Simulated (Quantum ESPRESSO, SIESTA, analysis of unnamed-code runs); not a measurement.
# CaF2 (Fm-3m):Ca_i (8-fold void), a ladder of methods on one cell (SIESTA), part 2 of 3

Question: at which Fermi levels does Ca_i (8-fold void) in CaF2 (Fm-3m) change its charge, and how much of the answer depends on the k-points? The model is a cell of 81 host atoms with 1 Ca put in.

SIESTA 5.4.2; SIESTA numerical-orbital DFT, PBEsol, DZP basis, PseudoDojo 0.4.1 potentials converted to PSML; charged supercells in a uniform background, point-charge correction with alignment at far sites.

So far. Step 2 (Band edges): The gap at this level is 6.52 eV.

## 3. Relaxing each charge state

Level of this step: SIESTA numerical-orbital DFT, PBEsol, DZP basis, PseudoDojo 0.4.1 potentials converted to PSML; relaxation of all atoms of a defect supercell at fixed charge in a uniform background (SIESTA).

Each state starts from the atoms near the defect displaced at random, so that no symmetry of the ideal site is imposed. An odd electron count needs spin polarisation, and the total moment is held fixed to keep the state apart from its neighbours in spin. Charge +1 is shown in full.

Contents of defect.fdf:

```
SystemName                      Ca14F27
SystemLabel                     defect
NumberOfSpecies                 2
NumberOfAtoms                   82
%block ChemicalSpeciesLabel
  1   20 Ca
  2    9 F
%endblock ChemicalSpeciesLabel
LatticeConstant                 1.0 Ang
%block LatticeVectors
     0.000474000     8.266131000     8.266131000
     8.266131000     0.000474000     8.266131000
     8.266131000     8.266131000     0.000474000
%endblock LatticeVectors
AtomicCoordinatesFormat         Fractional
%block AtomicCoordinatesAndAtomicSpecies
    -0.000520526     0.003442621    -0.004639045  1
     0.250000423     0.250000423     0.250000423  2
     0.081118992     0.080903172     0.082916196  2
     0.000000000     0.000000000     0.333333333  1
     0.250376589     0.245198204     0.586887298  2
     0.083332910     0.083332910     0.416666243  2
     0.000000000     0.000000000     0.666666667  1
     0.247467461     0.255083310     0.914654170  2
     0.087844494     0.079326460     0.749917697  2
     0.001785828     0.337190507    -0.001681408  1
     0.250000423     0.583333757     0.250000423  2
     0.083332910     0.416666243     0.083332910  2
     0.000000000     0.333333333     0.333333333  1
     0.250000423     0.583333757     0.583333757  2
     0.083332910     0.416666243     0.416666243  2
    -0.002481481     0.334913442     0.663407418  1
     0.250000423     0.583333757     0.916667090  2
     0.086552206     0.412318233     0.748735745  2
     0.000000000     0.666666667     0.000000000  1
     0.250000423     0.916667090     0.250000423  2
     0.083332910     0.749999577     0.083332910  2
     0.000000000     0.666666667     0.333333333  1
     0.250000423     0.916667090     0.583333757  2
     0.083332910     0.749999577     0.416666243  2
     0.000000000     0.666666667     0.666666667  1
     0.246613906     0.914741983     0.921234784  2
     0.083332910     0.749999577     0.749999577  2
     0.335153319     0.003303939    -0.004710942  1
     0.583333757     0.250000423     0.250000423  2
     0.416666243     0.083332910     0.083332910  2
     0.333333333     0.000000000     0.333333333  1
     0.583333757     0.250000423     0.583333757  2
     0.416666243     0.083332910     0.416666243  2
     0.336195449    -0.004113065     0.669605129  1
     0.583333757     0.250000423     0.916667090  2
     0.412134280     0.083023450     0.753875891  2
     0.333333333     0.333333333     0.000000000  1
     0.583333757     0.583333757     0.250000423  2
     0.416666243     0.416666243     0.083332910  2
     0.333333333     0.333333333     0.333333333  1
     0.583333757     0.583333757     0.583333757  2
     0.416666243     0.416666243     0.416666243  2
     0.336228447     0.329639933     0.664396704  1
     0.583333757     0.583333757     0.916667090  2
     0.416666243     0.416666243     0.749999577  2
     0.333333333     0.666666667     0.000000000  1
     0.583333757     0.916667090     0.250000423  2
     0.416666243     0.749999577     0.083332910  2
     0.333333333     0.666666667     0.333333333  1
     0.583333757     0.916667090     0.583333757  2
     0.416666243     0.749999577     0.416666243  2
     0.333333333     0.666666667     0.666666667  1
     0.583333757     0.916667090     0.916667090  2
     0.416666243     0.749999577     0.749999577  2
     0.666666667     0.000000000     0.000000000  1
     0.916667090     0.250000423     0.250000423  2
     0.749999577     0.083332910     0.083332910  2
     0.666666667     0.000000000     0.333333333  1
     0.916667090     0.250000423     0.583333757  2
     0.749999577     0.083332910     0.416666243  2
     0.666666667     0.000000000     0.666666667  1
     0.921617715     0.247147945     0.914683809  2
     0.749999577     0.083332910     0.749999577  2
     0.666666667     0.333333333     0.000000000  1
     0.916667090     0.583333757     0.250000423  2
     0.749999577     0.416666243     0.083332910  2
     0.666666667     0.333333333     0.333333333  1
     0.916667090     0.583333757     0.583333757  2
     0.749999577     0.416666243     0.416666243  2
     0.666666667     0.333333333     0.666666667  1
     0.916667090     0.583333757     0.916667090  2
     0.749999577     0.416666243     0.749999577  2
     0.666666667     0.666666667     0.000000000  1
     0.916667090     0.916667090     0.250000423  2
     0.749999577     0.749999577     0.083332910  2
     0.666666667     0.666666667     0.333333333  1
     0.916667090     0.916667090     0.583333757  2
     0.749999577     0.749999577     0.416666243  2
     0.666666667     0.666666667     0.666666667  1
     0.916667090     0.916667090     0.916667090  2
     0.749999577     0.749999577     0.749999577  2
     0.170953614     0.162638112     0.834191919  1
%endblock AtomicCoordinatesAndAtomicSpecies
%block kgrid.MonkhorstPack
    1   0   0  0.25
    0   1   0  0.25
    0   0   1  0.25
%endblock kgrid.MonkhorstPack
XC.Functional                   GGA
XC.Authors                      PBEsol
PAO.BasisSize                   DZP
PAO.EnergyShift                 0.005 Ry
Mesh.Cutoff                     300 Ry
NetCharge                       1.0
Spin                            polarized
%block DM.InitSpin
     3   0.200
     5   0.200
    18   0.200
    36   0.200
    82   0.200
%endblock DM.InitSpin
Spin.Fix                        true
Spin.Total                      1.0
OccupationFunction              FD
ElectronicTemperature           0.01 eV
MaxSCFIterations                150
SCF.MustConverge                true
SCF.Mixer.Method                Pulay
SCF.Mixer.Weight                0.1
SCF.Mixer.History               10
SCF.DM.Tolerance                3.0e-4
SCF.H.Tolerance                 3.0e-3 eV
WriteForces                     true
Charge.Mulliken                 end
SaveRho                         true
SaveElectrostaticPotential      true
Charge.Hirshfeld                end
Charge.Voronoi                  end
MD.TypeOfRun                    Broyden
MD.Steps                        90
MD.MaxForceTol                  0.04 eV/Ang
MD.MaxDispl                     0.15 Ang
WriteCoorStep                   true
AtomCoorFormatOut               Fractional
```

Command:

```
OMP_NUM_THREADS=1 siesta defect.fdf > defect.out
```

Log:

```text
Version         : 5.4.2

                           ***********************
                           *  WELCOME TO SIESTA  *
                           ***********************

[...]
reinit: Reading from file defect.fdf

reinit: -----------------------------------------------------------------------
reinit: System Name: Ca14F27
reinit: -----------------------------------------------------------------------
reinit: System Label: defect
reinit: -----------------------------------------------------------------------

[...]
initatom: Reading input for the pseudopotentials and atomic orbitals ----------
Species number:   1 Atomic number:   20 Label: Ca
Species number:   2 Atomic number:    9 Label: F

[... pseudopotential checks and orbital generation ...]

prinput: Basis input

PAO.BasisType split

%block ChemicalSpeciesLabel
    1   20 Ca                      # Species index, atomic number, species label
    2    9 F                       # Species index, atomic number, species label
%endblock ChemicalSpeciesLabel

%block PAO.Basis                 # Define Basis set
# WARNING: This information might be incomplete!
Ca                    4                    # Species label, number of l-shells
 n=3   0   1                         # n, l, Nzeta
   3.400
   1.000
 n=4   0   2                         # n, l, Nzeta
   9.113      6.702
   1.000      1.000
 n=3   1   1                         # n, l, Nzeta
   3.897
   1.000
 n=4   1   1                         # n, l, Nzeta
   9.113
   1.000
F                     2                    # Species label, number of l-shells
 n=2   0   2                         # n, l, Nzeta
   3.462      2.100
   1.000      1.000
 n=2   1   2 P   1                   # n, l, Nzeta, Polarization, NzetaPol
   4.300      2.583
   1.000      1.000
%endblock PAO.Basis

prinput: ----------------------------------------------------------------------

coor:   Atomic-coordinates input format  =     Fractional

[...]
siesta: System type = bulk

initatomlists: Number of atoms, orbitals, and projectors:     82   954  1206

[... echo of the settings ...]

siesta: k-grid: Number of k-points = 1
siesta: k-points from Monkhorst-Pack grid
siesta: k-cutoff (effective) =     5.845 Ang
siesta: k-point supercell and displacements
siesta: k-grid:     1     0     0      0.250
siesta: k-grid:     0     1     0      0.250
siesta: k-grid:     0     0     1      0.250

diag: Algorithm                                     = D&C
diag: Absolute tolerance                            =  0.100E-15
diag: Orthogonalization factor                      =  0.100E-05

superc: Internal auxiliary supercell:     3 x     3 x     3  =      27
superc: Number of atoms, orbitals, and projectors:   2214  25758  32562

                     ====================================
                        Begin Broyden opt. move =      0
                     ====================================

[...]
superc: Internal auxiliary supercell:     3 x     3 x     3  =      27
superc: Number of atoms, orbitals, and projectors:   2214  25758  32562

outcell: Unit cell vectors (Ang):
        0.000474    8.266131    8.266131
        8.266131    0.000474    8.266131
        8.266131    8.266131    0.000474

outcell: Cell vector modules (Ang)   :   11.690075   11.690075   11.690075
outcell: Cell angles (23,13,12) (deg):     59.9962     59.9962     59.9962
outcell: Cell volume (Ang**3)        :   1129.5345
[...]
Initializing Density Matrix...

[...]
DM filled with atomic data (user-defined):
Note: For starting DM, Qtot, Tr[D*S] =        657.00000000        658.00000000

InitMesh: MESH = 100 x 100 x 100 = 1000000
InitMesh: Mesh cutoff (required, used) =   300.000   303.343 Ry

[...]
iscf     Eharris(eV)        E_KS(eV)     FreeEng(eV)     dDmax     Ef_up Ef_dn(eV) dHmax(eV)
   scf:    1   -65511.400674   -65622.363444   -65622.363444  0.903184 -3.202734-11.719495  9.451412
[...]
scf:    2   -65373.997005   -65569.052270   -65569.052270  0.990034 -2.911930 -5.822053 12.117720
[...]
scf:    3   -65689.361343   -65657.249058   -65657.249058  0.826208 -2.620039 -8.355688  1.485555
[...]
scf:    4   -65657.258709   -65657.295625   -65657.295625  0.032751 -2.945390 -8.684649  0.662818
[...]
scf:    5   -65657.560038   -65657.445573   -65657.445573  0.063217 -2.776558 -8.512661  0.580207
[...]
scf:    6   -65657.505724   -65657.487408   -65657.487408  0.012800 -3.193053 -9.280750  0.233278
[...]
scf:    7   -65657.486969   -65657.487929   -65657.487929  0.008682 -3.262956 -8.985291  0.027710
[...]
scf:    8   -65657.489751   -65657.488981   -65657.488981  0.002689 -3.250731 -8.971006  0.009258
[...]
scf:    9   -65657.488971   -65657.489034   -65657.489034  0.001168 -3.249052 -8.968750  0.010094
[...]
scf:   10   -65657.489102   -65657.489075   -65657.489075  0.000292 -3.247604 -8.967117  0.002597
     spin moment: {S} , |S| = {        0.0        0.0    1.00000 }     1.00000

SCF Convergence by DM+H criterion
max |DM_out - DM_in|         :     0.0002921390
max |H_out - H_in|      (eV) :     0.0025972156
SCF cycle converged after 10 iterations

Using DM_out to compute the final energy and forces

siesta: E_KS(eV) =           -65657.4891

siesta: E_KS - E_eggbox =    -65657.4891

[...]
scf:    1   -65661.616495   -65661.570001   -65661.570001  0.019786 -2.931227 -9.484971  0.046008
[...]
scf:    2   -65661.568899   -65661.569768   -65661.569768  0.002001 -2.950588 -9.504641  0.073369
[...]
scf:    3   -65661.570310   -65661.570158   -65661.570158  0.001228 -2.939228 -9.493089  0.003924
[...]
scf:    4   -65661.570161   -65661.570160   -65661.570160  0.000143 -2.941336 -9.495174  0.000427
     spin moment: {S} , |S| = {        0.0        0.0    1.00000 }     1.00000

SCF Convergence by DM+H criterion
[...]
SCF cycle converged after 4 iterations

[...]
siesta: E_KS(eV) =           -65661.5702

siesta: Atomic forces (eV/Ang):
     1    0.002617    0.009406   -0.000040
     2   -0.000357   -0.002170    0.000393
     3    0.001684    0.005698   -0.008654
     4   -0.000125    0.003567   -0.000940
     5    0.017341   -0.012989    0.007494
     6    0.002101    0.001864    0.000999
     7    0.003313    0.002053   -0.000405
     8   -0.005171    0.019789    0.004758
     9    0.014103   -0.018907   -0.002294
    10   -0.002459    0.001124   -0.015149
[...]
78   -0.006470   -0.004391   -0.010069
    79   -0.005702   -0.007074   -0.001101
    80    0.001631    0.010017   -0.010359
    81   -0.000602   -0.001644    0.001027
    82    0.006913   -0.008862    0.007097
   Tot    0.018015   -0.001099   -0.154447
   Max    0.022602
   Res    0.006796    sqrt( Sum f_i^2 / 3N )
   Max    0.022602    constrained

Stress tensor Voigt[x,y,z,yz,xz,xy] (kbar):      -26.27      -26.29      -26.16       -0.28       -0.25       -0.22
[...]
outcoor: Relaxed atomic coordinates (fractional):
   -0.01617246   -0.01617945    0.01587143   1       1  Ca
    0.24999307    0.24981202    0.25010083   2       2  F
    0.08672998    0.08707040    0.07232748   2       3  F
   -0.00099321   -0.00093032    0.33606615   1       4  Ca
    0.24720113    0.24466258    0.59444232   2       5  F
    0.08349848    0.08343516    0.41639039   2       6  F
   -0.00073333   -0.00131157    0.66552335   1       7  Ca
    0.24571283    0.24661495    0.91286940   2       8  F
    0.08787716    0.08540052    0.75373603   2       9  F
   -0.01539924    0.34919194    0.01534566   1      10  Ca
    0.24983448    0.58342689    0.25024474   2      11  F
    0.08514705    0.41725043    0.08370126   2      12  F
    0.00059231    0.33269996    0.33324948   1      13  Ca
    0.24825505    0.58567862    0.58286758   2      14  F
    0.08529285    0.41682813    0.41390701   2      15  F
   -0.01556084    0.34866138    0.65070700   1      16  Ca
[...]
0.00054037    0.66660762   -0.00068147   1      19  Ca
[...]
0.00056318    0.66650851    0.33344418   1      22  Ca
[...]
-0.00078518    0.66956475    0.66533931   1      25  Ca
[...]
0.34925299   -0.01595717    0.01601572   1      28  Ca
[...]
0.66666574    0.33260738    0.66717315   1      70  Ca
[...]
0.66681217    0.66660742   -0.00065186   1      73  Ca
[...]
0.75025768    0.75021770    0.08256370   2      75  F
    0.66660379    0.66660967    0.33338271   1      76  Ca
    0.91692572    0.91652822    0.58318046   2      77  F
    0.75020424    0.75027520    0.41690616   2      78  F
    0.66690219    0.66628432    0.66736092   1      79  Ca
    0.91595713    0.91616625    0.91471203   2      80  F
    0.75013741    0.74965401    0.75005535   2      81  F
    0.16675053    0.16566717    0.83355585   1      82  Ca

[...]
siesta: Final energy (eV):
siesta:  Band Struct. =  -14132.955880
siesta:       Kinetic =   33925.606017
siesta:       Hartree =   16827.452919
[...]
siesta:         Exch. =  -12647.043450
siesta:         Corr. =    -926.477989
[...]
siesta:   Exch.-corr. =  -13573.521439
siesta:  Ion-electron =  -67320.538643
siesta:       Ion-ion =  -35520.569014
[...]
siesta:         Total =  -65661.570160
siesta:      Fermi_up =      -2.941336
siesta:      Fermi_dn =      -9.495174

siesta: Stress tensor (static) (eV/Ang**3):
siesta:    -0.016395   -0.000139   -0.000158
siesta:    -0.000139   -0.016409   -0.000176
siesta:    -0.000158   -0.000176   -0.016330

siesta: Cell volume =       1129.534472 Ang**3

siesta: Pressure (static):
siesta:                Solid            Molecule  Units
siesta:           0.00017838          0.00018118  Ry/Bohr**3
siesta:           0.01637799          0.01663519  eV/Ang**3
siesta:          26.24043365         26.65251656  kBar

[...]
mulliken: Qtot =      329.000

[...]
mulliken: Qtot =      328.000

Mulliken Atomic Populations:
Atom #   charge [q] valence [e]      Sz [e]  Species
     1     1.299916    8.700084    0.060617  Ca
     2    -0.645329    7.645329   -0.000508  F
     3    -0.625125    7.625125   -0.001067  F
     4     1.281656    8.718344    0.049627  Ca
     5    -0.624810    7.624810   -0.001072  F
     6    -0.645345    7.645345   -0.000511  F
     7     1.287575    8.712425    0.044824  Ca
     8    -0.623321    7.623321   -0.001054  F
     9    -0.623694    7.623694   -0.001034  F
    10     1.298198    8.701802    0.061779  Ca
    11    -0.644908    7.644908   -0.000679  F
    12    -0.656623    7.656623   -0.000762  F
    13     1.275636    8.724364    0.019476  Ca
    14    -0.656577    7.656577   -0.000816  F
    15    -0.656483    7.656483   -0.000812  F
    16     1.298641    8.701359    0.061291  Ca
[...]
19     1.275862    8.724138    0.019394  Ca
[...]
22     1.275746    8.724254    0.019216  Ca
[...]
25     1.281738    8.718262    0.049658  Ca
[...]
28     1.299054    8.700946    0.061030  Ca
[...]
70     1.275999    8.724001    0.019406  Ca
[...]
73     1.275777    8.724223    0.019194  Ca
[...]
75    -0.638506    7.638506   -0.000634  F
    76     1.228939    8.771061    0.057373  Ca
    77    -0.658092    7.658092   -0.000444  F
    78    -0.638196    7.638196   -0.000719  F
    79     1.275624    8.724376    0.019262  Ca
    80    -0.656756    7.656756   -0.000750  F
    81    -0.644990    7.644990   -0.000679  F
    82     1.326700    8.673300   -0.002761  Ca
 Total     1.000000                1.000000

[...]
Job completed
```

The steps and moves of this run count from the displaced start.

Relaxation path:

```tsv
step	energy less that of the first step (eV)	largest force (eV/Å)
0	0.0000	5.2964
1	-2.4515	3.0104
2	-3.8978	0.4196
3	-3.9772	0.2874
4	-4.0637	0.1163
5	-4.0729	0.0763
6	-4.0780	0.0596
7	-4.0811	0.0244
```

The atoms that moved most (Å):

```tsv
atom	dx	dy	dz	length
Ca1	0.007	0.040	-0.291	0.294
Ca28	0.012	0.288	-0.042	0.291
Ca43	0.043	-0.006	0.265	0.268
Ca34	-0.258	-0.042	0.005	0.262
Ca10	0.240	-0.001	-0.042	0.244
Ca16	0.009	-0.213	0.006	0.213
F8	-0.085	-0.029	-0.084	0.123
F26	0.039	-0.064	0.096	0.122
```

Neighbours of Ca82 at the end:

```tsv
atom	distance (Å)
F3	2.279
F62	2.279
F26	2.280
F36	2.281
F9	2.281
F5	2.282
F8	2.283
F18	2.284
```

Energies on the run's own zero. States near gap, by row:

```tsv
spin	k	band	energy (eV)	filled by count
up	0	325	-9.808	1
up	0	326	-9.773	1
up	0	327	-9.765	1
up	0	328	-9.764	1
up	0	329	-3.21	1
up	0	330	-1.925	0
up	0	331	-1.31	0
up	0	332	-1.308	0
up	0	333	-1.133	0
down	0	324	-9.805	1
down	0	325	-9.805	1
down	0	326	-9.77	1
down	0	327	-9.762	1
down	0	328	-9.761	1
down	0	329	-3.14	0
down	0	330	-1.855	0
down	0	331	-1.232	0
down	0	332	-1.23	0
```

Spin density in the ac plane at fractional y = 0.167, through the centre, with atoms of Ca within 0.45 Å of it.

Ten even steps from '0' (0.01 × 1e-3 e/Å³) to '9' (2.87 × 1e-3 e/Å³), each cell a mean:
```
444345420134543332100123334543102
244223430013566544200013455664100
232044223223577665421113456676531
443197823445677765543223455667764
434228951443467766553222345567765
211331111431124676654210124556765
300134434542002465544310002344555
432234422344322454322221001222234
455555420024555554200122222221001
246677641003677765310013333332000
235677765323577776531113333333211
234566676544567766654323333333332
223455666543346666654322233333332
001234555431013455554210123333332
100023344431001344443210002333332
210012221222101233212221012222122
233222210012222232100122223321001
234444320001233333200013444542100
245655542111233333321123455665321
456666554322233333333223456666654
445677665432223333333222456677765
212467776531012333333210135677765
200146666541000233333210013566765
420135543443211222112221012454445
```
Columns run along a (11.7 Å), rows up along c (11.7 Å). Atoms in or near the plane, at fractional coordinates: Ca at (0.17, 0.83).

Valence density in the ac plane at fractional y = 0.167, through the centre, with atoms of Ca within 0.45 Å of it. It is the smooth field of the valence electrons, not physical close to the nuclei.

Ten steps, logarithmic in the rise over the least value, from '0' (0.0 e/Å³) to '9' (4.5 e/Å³), each cell a mean:
```
323332345532222222455422222123554
433454345653111111345532111113466
434799753443210000123432100001244
324799984332210000012222100000122
333589996333321000001233210000012
455446875345543100001345431000012
356533343234654211111245543111112
234432344433444322333224443223332
222222346643222212455422222224554
321001135654210001346542111113565
321000012343210000124432100001344
221000000122110000012222100000122
332100000123221000001233210000012
454310000134543100001345431000013
455431111124564311111245543111112
244432233322454322333224443223332
222222245542223222455422222224554
321111134553211111345532111113455
321000012443210000124432100001244
211000001222210000012222100000112
222100000123321000001233210000012
444310000134543100001345431000012
456531111124564311111245643111112
345542233222454322333224543223332
```
Columns run along a (11.7 Å), rows up along c (11.7 Å). Atoms in or near the plane, at fractional coordinates: Ca at (0.17, 0.83).

The states that were run, at one point at (¼, ¼, ¼), on 1 MPI rank of Intel Xeon Platinum 8259CL at 2.50GHz (Skylake/Cascade Lake), shared host:

```tsv
charge	moment (μB)	outcome	structures computed	largest displacement of a host atom from its site (Å)	lowest empty less highest filled level (eV)
+2	0	converged	7	0.26	6.64
0	0	converged	8	0.27	1.28
+1	1	converged	8	0.27	0.07
−1	1	converged	8	0.27	0.09
```

Against the host's sites the lattice moves most at charge −1 (0.27 Å); the smallest move among the states is 0.26 Å.

(Part 2 of 3 ends here.)

[Logs are printed without paths, hosts, clocks, repeated set-up lines and the standing remarks that a program may print on its own settings, such as how far it seeks lower states.]

[Hosts, paths, dates, database ids (printed as entryN), source tags and the programs' standing remarks are cut or masked in the printed files.]

[For some hosts the program warned that the k-mesh of the response run may be too coarse for force constants and the static dielectric constant; such warnings are not shown here.]

[Charge tables in the logs are Mulliken or Hirshfeld populations, whose sizes and signs can differ; where basis functions stand at a vacancy, SIESTA counts their charge against the missing atom's valence.]

[In relaxation paths of CP2K, step 0 can be the structure after the first move, since the trajectory file begins there, and the last row can be the final structure solved once more.]

[This study's Quantum ESPRESSO runs used version 7.5.]
